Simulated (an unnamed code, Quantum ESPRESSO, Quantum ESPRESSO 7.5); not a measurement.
# Work function of Ag(100), 7 layers

How much energy does it take to lift an electron out of Ag(100), 7 layers, and how far do the settings matter?

Main program and level: Quantum ESPRESSO 7.5; plane-wave DFT, PBE, GBRV ultrasoft pseudopotentials (geometry and cross-check by the unnamed code with PAW datasets; geometry under PBE).

The experiments to compare with:

“Anisotropic work function of elemental crystals” (2019, arxiv:1902.07811) quotes from earlier work for Ag (clean (100) face): work function (clean (100) face) 4.36 eV.

This is a report of a sequence of runs, with most program output left out.

## 1. Starting point

The cell holds 7 atoms: 7 Ag. Cell: a = 2.892 Å, b = 2.892 Å, c = 28.270 Å, α = 90.0°, β = 90.0°, γ = 90.0°. It derives from Ag. Vacuum lies along c.

## 2. Geometry from the unnamed code

A relaxation in the unnamed code fixes the structure of this slab for the runs on it.

input.yaml

```yaml
crystal:
  lattice:
    - [2.8920667351, 0.0, 0.0]
    - [0.0, 2.8920667351, 0.0]
    - [0.0, 0.0, 28.27]
  atoms:
    - { symbol: Ag, position: [0.0, 0.0, 0.282985497] }
    - { symbol: Ag, position: [0.5, 0.5, 0.3553236647] }
    - { symbol: Ag, position: [0.0, 0.0, 0.4276618323] }
    - { symbol: Ag, position: [0.5, 0.5, 0.5] }
    - { symbol: Ag, position: [0.0, 0.0, 0.5723381677] }
    - { symbol: Ag, position: [0.5, 0.5, 0.6446763353] }
    - { symbol: Ag, position: [0.0, 0.0, 0.717014503] }
kpoints:
  mp_grid: { grid: [8, 8, 1] }
hamiltonian:
  xc: pbe
scf:
  occupations: { method: fermi_dirac, width: 0.1 }
  convergence: { dr2_threshold: 1.0e-08 }
efield:
  axis: 3
  dipole_correction: true
  ramp_position: 0.97
  ramp_width: 0.04
relax:
  f_tol: 0.01
  constraints: [{ sites: [2, 3, 4] }]
output:
  write_potential: true
  write_density: true
  volumetric_format: npy
```

Command:

```sh
dft run input.yaml --threads 4 --pin off --max-ram 8192MiB --backend cpu --events-out ev --progress --plain --runs-dir out
```

It took 11 s on 4 threads of Intel Xeon Platinum 8559C (Emerald Rapids), shared host; peak memory 0.82 GiB; 38 s of CPU time.

Relaxation path:

| step | energy less that of the first step (eV) | largest force component (eV/Å) |
| --- | --- | --- |
| 1 | 0.0000 | 0.1321 |
| 2 | -0.0171 | 0.0811 |
| 3 | -0.0248 | 0.0066 |

The atoms that moved most (Å):

```
atom     dx     dy      dz  length
 Ag7  0.000  0.000   0.118   0.118
 Ag1  0.000  0.000  -0.118   0.118
 Ag6  0.000  0.000   0.078   0.078
 Ag2  0.000  0.000  -0.078   0.078
```

The relaxation lowers the energy by 4 meV an atom. Held were the atoms numbered 3, 4 and 5; the forces quoted are those on the free ones.

Read from the output:

```
free energy                     : -53132.9850 eV
energy at zero smearing         : -53132.9554 eV
smearing term TS                : 0.05917 eV
Fermi energy                    : 6.648 eV
symmetry operations             : 8
work function of the upper face : 4.311 eV
work function of the lower face : 4.311 eV
dipole along the normal         : -1.61e-6 e·Å
```

## 3. Ground state

The work function is the vacuum level less the Fermi level, so the run needs a vacuum wide enough for a flat potential.

Level of this step: plane-wave DFT, PBE, GBRV ultrasoft pseudopotentials (Quantum ESPRESSO 7.5).

scf.in

```
&control
  prefix = 'scf'
  outdir = './out'
  pseudo_dir = './pseudo'
  calculation = 'scf'
  tprnfor = .true.
/
&system
  ibrav = 0
  nat = 7
  ntyp = 1
  ecutwfc = 40
  ecutrho = 200
  occupations = 'smearing'
  smearing = 'mv'
  degauss = 0.02
/
&electrons
  conv_thr = 1e-07
  mixing_beta = 0.4
  electron_maxstep = 120
  mixing_mode = 'local-TF'
/
ATOMIC_SPECIES
  Ag  107.8682  ag_pbe_v1.4.uspp.F.UPF
CELL_PARAMETERS angstrom
  2.89206673510000 0.00000000000000 0.00000000000000
  0.00000000000000 2.89206673510000 0.00000000000000
  0.00000000000000 0.00000000000000 28.27000000000000
ATOMIC_POSITIONS crystal
  Ag  -0.000000000000 0.000000000000 0.278827601165
  Ag  0.500000000000 0.500000000000 0.352565578073
  Ag  0.000000000000 0.000000000000 0.427661832300
  Ag  0.500000000000 0.500000000000 0.500000000000
  Ag  0.000000000000 0.000000000000 0.572338167700
  Ag  0.500000000000 0.500000000000 0.647434422121
  Ag  -0.000000000000 0.000000000000 0.721172399280
K_POINTS automatic
  8 8 1 0 0 0
```

Command:

```sh
OMP_NUM_THREADS=1 mpirun -n 4 pw.x -nk 4 -in scf.in > scf.out
```

Read from the output:

```
free energy  : -28154.0057 eV
Fermi energy : 6.602 eV
```

The run needed 13 iterations to bring the estimated error under 1e-07 Ry; the largest force on any atom, held or free, is 0.19 eV/Å.

## 4. Potential by pp.x

plot_num = 11 writes the bare and Hartree potential. It leaves out exchange and correlation, which fade slowly, so it flattens close to the surface.

pot.in

```
&inputpp
  prefix = 'scf'
  outdir = './out'
  filplot = 'pot.dat'
  plot_num = 11
/
```

Command:

```sh
OMP_NUM_THREADS=1 mpirun -n 4 pp.x -in pot.in > pot.out
```

This step gave:

| Property | Result |
| --- | --- |
| work function of the upper face | 4.377 eV |
| slope of the potential above | 3.92e-4 eV/Å |
| upper vacuum line continued to the top atoms, over the Fermi level | 4.375 eV |
| work function of the lower face | 4.377 eV |
| slope of the potential below | -2.92e-4 eV/Å |
| lower vacuum line continued to the bottom atoms, over the Fermi level | 4.375 eV |

The potential energy, planar mean oscillates, so the rows of the table below give means over windows of 2.09 Å about each position, cut where the curve ends. Its maxima inside the range that stand out by 2 % of the span (Å: eV): 9.0: -0.465, 11.1: -0.181, 13.1: -0.728, 15.1: -0.728, 17.2: -0.181, 19.3: -0.465. Its minima: 7.9: -18.9, 10.0: -19.1, 12.1: -19.1, 14.2: -18.9, 16.2: -19.1, 18.3: -19.1, 20.4: -18.9.

Electrostatic potential energy of an electron; zero at the Fermi level. The potential energy, planar mean by z; means over each step:

z (Å), potential energy, planar mean (eV) and a bar from the least value:
```
     1.04        4.4 ##############################
     3.13        4.4 ##############################
     5.22        4.3 ##############################
     7.31       -6.6 #####
     9.40       -8.6 
    11.49       -8.3 #
    13.58       -8.8 
    15.67       -8.7 
    17.77       -8.4 #
    19.85       -8.5 #
    21.95        2.3 #########################
    24.03        4.4 ##############################
    26.12        4.4 ##############################
```

Electrostatic potential energy in the ca plane at fractional y = 0.000, with atoms of Ag within 0.2 Å of it. With pseudopotentials it is smooth inside the atoms' cores, unlike the true potential.

Ten even steps from '0' (-97 eV) to '9' (4 eV), each cell a mean:
```
99999851037999999710279999998400489999999999
99999986578999999865689999999755799999999999
99999998899999999988899999999988999999999999
99999999999999999999999999999999999999999999
99999999999999999999999999999999999999999999
99999987789999999977799999999877899999999999
99999963158999999731479999998622589999999999
99999840027999999600169999998300389999999999
```
Columns run along c (16.0 Å, from fractional 0.33 to 0.90 of the cell; values clipped at the 3rd and 97th percentile), rows up along a (2.9 Å). Atoms in or near the plane, at fractional coordinates: Ag at (0.43, 0.00), Ag at (0.57, 0.00), Ag at (0.72, 0.00).

The vacuum is flat to 0.4 meV/Å, so its level is well defined. Inside the slab the curve depends on the local part of the pseudopotentials; only the vacuum level has a meaning of its own.

## 5. Planar and running averages

A running mean over one period damps the atomic wiggles and leaves the mean of this pseudopotential's potential.

avg.in

```
1
pot.dat
1.0
553
3
3.8644899249
```

Command:

```sh
OMP_NUM_THREADS=1 average.x < avg.in > avg.out
```

Numbers from this step:

* average.x's running mean inside the slab, on the run's own zero: -2.024 eV
* mean potential by an exact Fourier window inside the slab, on the run's own zero: -2.024 eV

The potential energy (planar mean) oscillates, so the rows of the table below give means over windows of 2.1 Å about each position, cut where the curve ends. Its maxima inside the range that stand out by 2 % of the span (Å: eV): 8.9: -0.443, 11.0: -0.174, 13.1: -0.715, 15.2: -0.715, 17.3: -0.203, 19.4: -0.443. Its minima: 7.9: -19.0, 10.0: -19.2, 12.1: -19.0, 14.2: -19.0, 16.2: -19.0, 18.3: -19.2, 20.3: -18.9.

Electrostatic potential energy of an electron; zero at the Fermi level; window 2.0450 Å. Potential energy against z; means over each step:

```csv
z (Å),planar mean (eV),running mean (eV)
1.05,4.38,4.38
3.15,4.38,4.37
5.25,4.24,4.04
7.35,-6.76,-5.14
9.45,-8.59,-8.55
11.55,-8.34,-8.39
13.65,-8.73,-8.77
15.75,-8.68,-8.69
17.85,-8.42,-8.41
19.95,-8.46,-8.24
22.05,2.79,1.24
24.15,4.37,4.36
26.25,4.38,4.38
```

Where the running mean is not flat inside, average.x's window, rounded to the grid, doesn't match the spacings there.

## 6. Density by pp.x

plot_num = 0 writes the valence density.

rho.in

```
&inputpp
  prefix = 'scf'
  outdir = './out'
  filplot = 'rho.dat'
  plot_num = 0
/
```

Command:

```sh
OMP_NUM_THREADS=1 mpirun -n 4 pp.x -in rho.in > rho.out
```

Hardware: 4 MPI ranks.

Read from the output:

```
electrons by integration : 133.0 e
```

The valence density, planar mean oscillates, so the rows of the table below give means over windows of 2.09 Å about each position, cut where the curve ends. Its maxima inside the range that stand out by 2 % of the span (Å: e/Å³): 7.9: 2.13, 10.0: 2.13, 12.1: 2.13, 14.2: 2.13, 16.2: 2.13, 18.3: 2.13, 20.4: 2.13. Its minima: 9.0: 0.247, 11.1: 0.234, 13.1: 0.265, 15.1: 0.265, 17.2: 0.234, 19.3: 0.247.

Mean over planes. The valence density, planar mean by z; means over each step:

```csv
z (Å),"valence density, planar mean (e/Å³)"
3.13,2.6e-5
5.22,0.00420
7.31,0.949
9.40,1.09
11.49,1.07
13.58,1.11
15.67,1.11
17.77,1.07
19.85,1.09
21.95,0.120
24.03,3.6e-4
26.12,2.7e-6
```

Valence density in the ca plane at fractional y = 0.000, with atoms of Ag within 0.2 Å of it. It is the smooth field of the valence electrons, not physical close to the nuclei.

Ten even steps from '0' (0 e/Å³) to '9' (12 e/Å³), each cell a mean:
```
00000039961000000189810000000499500000000000
00000013410000000024200000000133100000000000
00000000000000000000000000000000000000000000
00000000000000000000000000000000000000000000
00000000000000000000000000000000000000000000
00000001100000000011100000000011000000000000
00000026840000000158510000000277300000000000
00000049881000000297920000000698610000000000
```
Columns run along c (16.0 Å, from fractional 0.33 to 0.90 of the cell), rows up along a (2.9 Å). Atoms in or near the plane, at fractional coordinates: Ag at (0.43, 0.00), Ag at (0.57, 0.00), Ag at (0.72, 0.00).

The density integrates to 133.000 electrons, as the 133 of the input ask.

## 7. Projections on atomic orbitals

Projections on atomic orbitals tell which layers and orbitals hold the states near the zero of energy.

pdos.in

```
&projwfc
  prefix = 'scf'
  outdir = './out'
  filpdos = 'pdos'
  Emin = -1.398
  Emax = 10.602
  DeltaE = 0.1
  ngauss = 0
  degauss = 0.01
/
```

Command:

```sh
OMP_NUM_THREADS=1 mpirun -n 4 projwfc.x -in pdos.in > pdos.out
```

This step gave:

* spilling of the projection: 3.00e-4

Projected DOS an atom over height of the atomic layer and energy from the Fermi level. Columns are the atomic layers from the bottom up.

Values in states/eV, 22 rows by 7 columns, each cell a mean:
```
0.36 0.23 0.21 0.21 0.21 0.23 0.36
0.55 0.30 0.31 0.28 0.31 0.30 0.55
0.30 0.27 0.24 0.27 0.24 0.27 0.30
0.21 0.25 0.26 0.26 0.26 0.25 0.21
0.42 0.34 0.42 0.43 0.42 0.34 0.42
0.16 0.11 0.12 0.10 0.12 0.11 0.16
0.23 0.20 0.16 0.14 0.16 0.20 0.23
0.26 0.26 0.26 0.27 0.26 0.26 0.26
0.32 0.31 0.29 0.31 0.29 0.31 0.32
0.97 0.94 1.30 1.38 1.30 0.94 0.97
3.99 3.54 3.31 3.51 3.31 3.54 3.99
4.39 2.90 2.98 2.59 2.98 2.90 4.39
4.59 2.62 2.99 2.88 2.99 2.62 4.59
3.10 3.41 3.62 3.47 3.62 3.41 3.10
2.65 2.90 2.89 2.81 2.89 2.90 2.65
2.56 3.36 2.13 2.41 2.13 3.36 2.56
1.23 3.39 3.18 3.08 3.18 3.39 1.23
0.24 0.90 1.35 1.63 1.35 0.90 0.24
0.06 0.12 0.13 0.12 0.13 0.12 0.06
0.03 0.07 0.10 0.12 0.10 0.07 0.03
0.01 0.02 0.03 0.03 0.03 0.02 0.01
0.00 0.00 0.00 0.00 0.00 0.00 0.00
```
Columns: height of the atomic layer (Å) from 7.88 to 20.4; rows upwards: energy from the Fermi level (eV) from -8.00 to 1.40.

The atomic orbitals miss 0.0 % of the occupied states; for empty states the projections can miss much more.

## 8. Self-consistent run: open boundaries by the effective screening medium

The effective screening medium with bc1 puts vacuum on both sides and removes the images along the normal. The slab must sit about z = 0, symmetry is kept, and the .esm1 file holds the planar potential.

esm.in

```
&control
  prefix = 'esm'
  outdir = './out'
  pseudo_dir = './pseudo'
  calculation = 'scf'
  tprnfor = .true.
/
&system
  ibrav = 0
  nat = 7
  ntyp = 1
  ecutwfc = 40
  ecutrho = 200
  occupations = 'smearing'
  smearing = 'mv'
  degauss = 0.02
  assume_isolated = 'esm'
  esm_bc = 'bc1'
/
&electrons
  conv_thr = 1e-07
  mixing_beta = 0.4
  electron_maxstep = 120
  mixing_mode = 'local-TF'
/
ATOMIC_SPECIES
  Ag  107.8682  ag_pbe_v1.4.uspp.F.UPF
CELL_PARAMETERS angstrom
  2.89206673510000 0.00000000000000 0.00000000000000
  0.00000000000000 2.89206673510000 0.00000000000000
  0.00000000000000 0.00000000000000 28.27000000000000
ATOMIC_POSITIONS crystal
  Ag  -0.000000000000 0.000000000000 -0.221172399058
  Ag  0.500000000000 0.500000000000 -0.147434422149
  Ag  0.000000000000 0.000000000000 -0.072338167922
  Ag  0.500000000000 0.500000000000 -0.000000000222
  Ag  0.000000000000 0.000000000000 0.072338167478
  Ag  0.500000000000 0.500000000000 0.147434421899
  Ag  -0.000000000000 0.000000000000 0.221172399058
K_POINTS automatic
  8 8 1 0 0 0
```

Command:

```sh
OMP_NUM_THREADS=1 mpirun -n 4 pw.x -nk 4 -in esm.in > esm.out
```

Numbers from this step:

```
Fermi energy                                                   : -4.379 eV
vacuum line at the lower end of the cell, over the Fermi level : 4.379 eV
vacuum line at the upper end of the cell, over the Fermi level : 4.379 eV
```

The potential energy, planar mean oscillates, so the rows of the table below give means over windows of 2.1 Å about each position, cut where the curve ends. Its maxima inside the range that stand out by 2 % of the span (Å: eV): -5.2: -0.437, -3.1: -0.197, -1.1: -0.714, 1.1: -0.714, 3.1: -0.197, 5.2: -0.437. Its minima: -6.3: -18.9, -4.2: -19.2, -2.1: -18.9, 0.0: -19.1, 2.1: -18.9, 4.2: -19.2, 6.3: -18.9.

Electrostatic potential energy of an electron; zero at the Fermi level. Table of potential energy, planar mean by z; means over each step:

```
 z (Å)  potential energy, planar mean (eV)
-13.03                                4.38
-10.93                                4.38
 -8.83                                4.23
 -6.73                               -7.01
 -4.63                               -8.56
 -2.53                               -8.36
 -0.43                               -8.70
  1.67                               -8.63
  3.77                               -8.43
  5.87                               -8.42
  7.97                                2.99
 10.07                                4.37
 12.17                                4.38
```

The vacuum levels are read from the outermost 0.7 Å of the cell on either side.

The run needed 21 iterations to bring the estimated error under 1e-07 Ry; the largest force on any atom, held or free, is 0.19 eV/Å.

The upper level is 4.379 eV against 4.377 eV from the periodic run.

## 9. Self-consistent run: PBEsol, GBRV ultrasoft

Next, another level on the same atoms.

Level of this step: plane-wave DFT, PBEsol, GBRV ultrasoft pseudopotentials (Quantum ESPRESSO 7.5).

gbrv-pbesol.in

```
&control
  prefix = 'gbrv-pbesol'
  outdir = './out'
  pseudo_dir = './pseudo'
  calculation = 'scf'
  tprnfor = .true.
/
&system
  ibrav = 0
  nat = 7
  ntyp = 1
  ecutwfc = 40
  ecutrho = 200
  occupations = 'smearing'
  smearing = 'mv'
  degauss = 0.02
/
&electrons
  conv_thr = 1e-07
  mixing_beta = 0.4
  electron_maxstep = 120
  mixing_mode = 'local-TF'
/
ATOMIC_SPECIES
  Ag  107.8682  ag_pbesol_v1.4.uspp.F.UPF
CELL_PARAMETERS angstrom
  2.89206673510000 0.00000000000000 0.00000000000000
  0.00000000000000 2.89206673510000 0.00000000000000
  0.00000000000000 0.00000000000000 28.27000000000000
ATOMIC_POSITIONS crystal
  Ag  -0.000000000000 0.000000000000 0.278827601165
  Ag  0.500000000000 0.500000000000 0.352565578073
  Ag  0.000000000000 0.000000000000 0.427661832300
  Ag  0.500000000000 0.500000000000 0.500000000000
  Ag  0.000000000000 0.000000000000 0.572338167700
  Ag  0.500000000000 0.500000000000 0.647434422121
  Ag  -0.000000000000 0.000000000000 0.721172399280
K_POINTS automatic
  8 8 1 0 0 0
```

Command:

```sh
OMP_NUM_THREADS=1 mpirun -n 4 pw.x -nk 4 -in gbrv-pbesol.in > gbrv-pbesol.out
```

Hardware: 4 MPI ranks.

This step gave:

* free energy: -28146.7869 eV
* Fermi energy: 6.430 eV

## 10. Electrostatic potential

gbrv-pbesol.pot.in

```
&inputpp
  prefix = 'gbrv-pbesol'
  outdir = './out'
  filplot = 'gbrv-pbesol.pot.dat'
  plot_num = 11
/
```

Command:

```sh
OMP_NUM_THREADS=1 mpirun -n 4 pp.x -in gbrv-pbesol.pot.in > gbrv-pbesol.pot.out
```

Numbers from this step:

| Quantity | Value |
| --- | --- |
| work function of the upper face | 4.503 eV |
| slope of the potential above | 3.38e-4 eV/Å |
| upper vacuum line continued to the top atoms, over the Fermi level | 4.501 eV |
| work function of the lower face | 4.503 eV |
| slope of the potential below | -2.52e-4 eV/Å |
| lower vacuum line continued to the bottom atoms, over the Fermi level | 4.502 eV |

The upper face goes from 4.377 eV (PBE, GBRV) to 4.503 eV, a change of +0.126 eV.

## 11. Ground state: PBE, PseudoDojo norm-conserving

Level of this step: plane-wave DFT, PBE, PseudoDojo norm-conserving pseudopotentials (Quantum ESPRESSO 7.5).

dojo-pbe.in is the input of step 9 with these lines changed:

```diff
@@ -1,3 +1,3 @@
 &control
-  prefix = 'gbrv-pbesol'
+  prefix = 'dojo-pbe'
   outdir = './out'
@@ -11,4 +11,4 @@
   ntyp = 1
-  ecutwfc = 40
-  ecutrho = 200
+  ecutwfc = 74
+  ecutrho = 296
   occupations = 'smearing'
@@ -24,3 +24,3 @@
 ATOMIC_SPECIES
-  Ag  107.8682  ag_pbesol_v1.4.uspp.F.UPF
+  Ag  107.8682  Ag.dojo-sr-pbe-0.4.1-standard.upf
 CELL_PARAMETERS angstrom
```

Command:

```sh
OMP_NUM_THREADS=1 mpirun -n 4 pw.x -nk 4 -in dojo-pbe.in > dojo-pbe.out
```

Numbers from this step:

```
free energy  : -29526.9548 eV
Fermi energy : 6.639 eV
```

## 12. Electrostatic potential

dojo-pbe.pot.in

```
&inputpp
  prefix = 'dojo-pbe'
  outdir = './out'
  filplot = 'dojo-pbe.pot.dat'
  plot_num = 11
/
```

Command:

```sh
OMP_NUM_THREADS=1 mpirun -n 4 pp.x -in dojo-pbe.pot.in > dojo-pbe.pot.out
```

Hardware: 4 MPI ranks.

Read from the output:

```
work function of the upper face                                       : 4.360 eV
slope of the potential above                                          : 2.42e-4 eV/Å
upper vacuum line continued to the top atoms, over the Fermi level    : 4.359 eV
work function of the lower face                                       : 4.360 eV
slope of the potential below                                          : -1.62e-4 eV/Å
lower vacuum line continued to the bottom atoms, over the Fermi level : 4.359 eV
```

The upper face goes from 4.377 eV (PBE, GBRV) to 4.360 eV, a change of -0.016 eV, a small one, from the pseudopotentials and their cutoffs.

## 13. SCF with pw.x: LDA, PseudoDojo norm-conserving

Level of this step: plane-wave DFT, LDA, PseudoDojo norm-conserving pseudopotentials (Quantum ESPRESSO 7.5).

dojo-lda.in is the input of step 11 with these lines changed:

```diff
@@ -1,3 +1,3 @@
 &control
-  prefix = 'dojo-pbe'
+  prefix = 'dojo-lda'
   outdir = './out'
@@ -24,3 +24,3 @@
 ATOMIC_SPECIES
-  Ag  107.8682  Ag.dojo-sr-pbe-0.4.1-standard.upf
+  Ag  107.8682  Ag.dojo-sr-lda-0.4.1-standard.upf
 CELL_PARAMETERS angstrom
```

Command:

```sh
OMP_NUM_THREADS=1 mpirun -n 4 pw.x -nk 4 -in dojo-lda.in > dojo-lda.out
```

Read from the output:

| Item | Value |
| --- | --- |
| free energy | -29520.0217 eV |
| Fermi energy | 6.207 eV |

(Part 1 of 2 ends here.)

[Logs are printed without paths, hosts, clocks, repeated set-up lines and the standing remarks that a program may print on its own settings, such as how far it seeks lower states.]

[Hosts, paths, dates, database ids (printed as entryN), source tags and the programs' standing remarks are cut or masked in the printed files.]

[Maps of the electrostatic potential energy from the unnamed code leave out the sawtooth potential of an applied field or a dipole correction, so their vacuum need not be flat; planar profiles and work functions include it.]
